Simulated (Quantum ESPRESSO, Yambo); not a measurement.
An input for Yambo 5.3.0 (CaF2 (Fluorite)):

```
HF_and_locXC
gw0
dyson
ppa
em1d
rim_cut
RandQpts= 1000000
RandGvec= 1 RL
EXXRLvcs= 72 Ry
VXCRLvcs= 288 Ry
Chimod= "HARTREE"
% BndsRnXp
 1 | 111 |
%
NGsBlkXp= 13 Ry
% LongDrXp
 1 | 1 | 1 |
%
% GbndRnge
 1 | 111 |
%
DysSolver= "n"
ExtendOut
PPAPntXp= 5 eV
% QPkrange
 13 | 13 | 11 | 14 |
 1 | 1 | 11 | 14 |
%
```

```sh
OMP_NUM_THREADS=1 mpirun -n 4 yambo -F gw5.in -J gw5 -C gw5 > gw5.log
```

The stored states that it reads are on a 6×6×6 mesh. It takes space group Fm-3m (No. 225, cubic). Conventional cell: a = 5.462 Å, b = 5.462 Å, c = 5.462 Å, α = 90.00°, β = 90.00°, γ = 90.00°. Ca has 8 F at 2.37 Å nearest. Nearest to F lie 4 Ca at 2.37 Å. Farther neighbours and most contacts between anions are not listed.

**Question.** How long will it take on 4 MPI ranks of Arm Neoverse V1, shared host, and how much memory?

It took 7.1 min; on shared hardware allow 3.5 min to 14 min. Peak host memory was 1.7 GiB.

The screening grows as filled bands × empty bands × pairs of k points, times the square of the screening basis for the matrix.

[Paths, hosts, dates, memory and timing lines, banners, echoed tables and standing remarks are left out of the program output.]

[Logs are printed without paths, hosts, clocks, repeated set-up lines and the standing remarks that a program may print on its own settings, such as how far it seeks lower states.]

[Runs of the session that timed out or met a known fault of the program may be left out.]

[Hosts, paths, dates, database ids (printed as entryN), source tags and the programs' standing remarks are cut or masked in the printed files.]

[This study's Quantum ESPRESSO runs used version 7.5.]
